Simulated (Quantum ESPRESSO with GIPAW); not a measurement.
# Working through the 17O shielding tensor of SiO2

A GIPAW calculation (PBEsol, plane-wave PAW, Quantum ESPRESSO with GIPAW in a patched development version; no macroscopic shape term) gives this shielding tensor, in ppm and Cartesian axes, for one O site of SiO2 (atom 11; bridging Si-O-Si, 163°; site symmetry 1):

```
    251.09      -26.50       38.79
    -26.35      194.68      -15.26
     38.58      -15.64      206.49
```

The cell is the P2_1 form of a database entry, atoms relaxed, static and at 0 K.

**Task.** Find the isotropic shielding, the principal values, span and skew, and the reduced anisotropy and asymmetry.

1. The isotropic value is a third of the trace: (251.09 + 194.68 + 206.49) / 3 = 217.4 ppm.

2. Line positions depend to first order on the symmetric part alone, (σ + σᵀ)/2. The antisymmetric part, at most 0.2 ppm here, drops out. Less the isotropic value, the symmetric part is

```
     33.67      -26.42       38.68
    -26.42      -22.74      -15.45
     38.68      -15.45      -10.93
```

3. For this traceless matrix D, let p = tr(D²)/6 = 1106 and q = det(D)/2 = 36791. With φ = arccos(q / p^(3/2)) / 3 = 0.15°, the eigenvalues are 2√p cos(φ + 120°·m): 66.5, -33.1 and -33.4. So σ11 = 184.0, σ22 = 184.3 and σ33 = 283.9 ppm.

4. Span Ω = σ33 − σ11 = 99.9 ppm. Skew κ = 3(σ_iso − σ22)/Ω = 0.99.

5. In the Haeberlen order, zz is the value farthest from σ_iso (283.9), yy the nearest (184.3). The reduced anisotropy is σ_zz − σ_iso = 66.5 ppm and η = (σ_yy − σ_xx)/(σ_zz − σ_iso) = 0.00.

6. From the shielding alone, a static powder pattern of a rigid site is 99.9 ppm wide, with its peak 99.6 ppm from the most shielded edge; the quadrupolar coupling of this nucleus reshapes it and can swamp it.

Measured cost of this study's runs, whether or not they are used above (PBEsol, SiO2, 12 atoms, k-mesh 4×2×4, cutoff 55 Ry), all on 4 MPI ranks of Intel Xeon Platinum 8488C (Sapphire Rapids), shared host:

| program | run | wall time |
| --- | --- | --- |
| Quantum ESPRESSO's pw.x | SCF | 88 s |
| Quantum ESPRESSO's gipaw.x | NMR shieldings | 6.7 min |

Each time is that of one step. Some steps read the files of earlier runs, which need not all be listed here.

[Banner, clock, file and message-heading lines were taken out of the pw.x and gipaw.x logs.]

[Logs are printed without paths, hosts, clocks, repeated set-up lines and the standing remarks that a program may print on its own settings, such as how far it seeks lower states.]

[Hosts, paths, dates, database ids (printed as entryN), source tags and the programs' standing remarks are cut or masked in the printed files.]

[This study's Quantum ESPRESSO runs used a patched development version (8.0dev).]
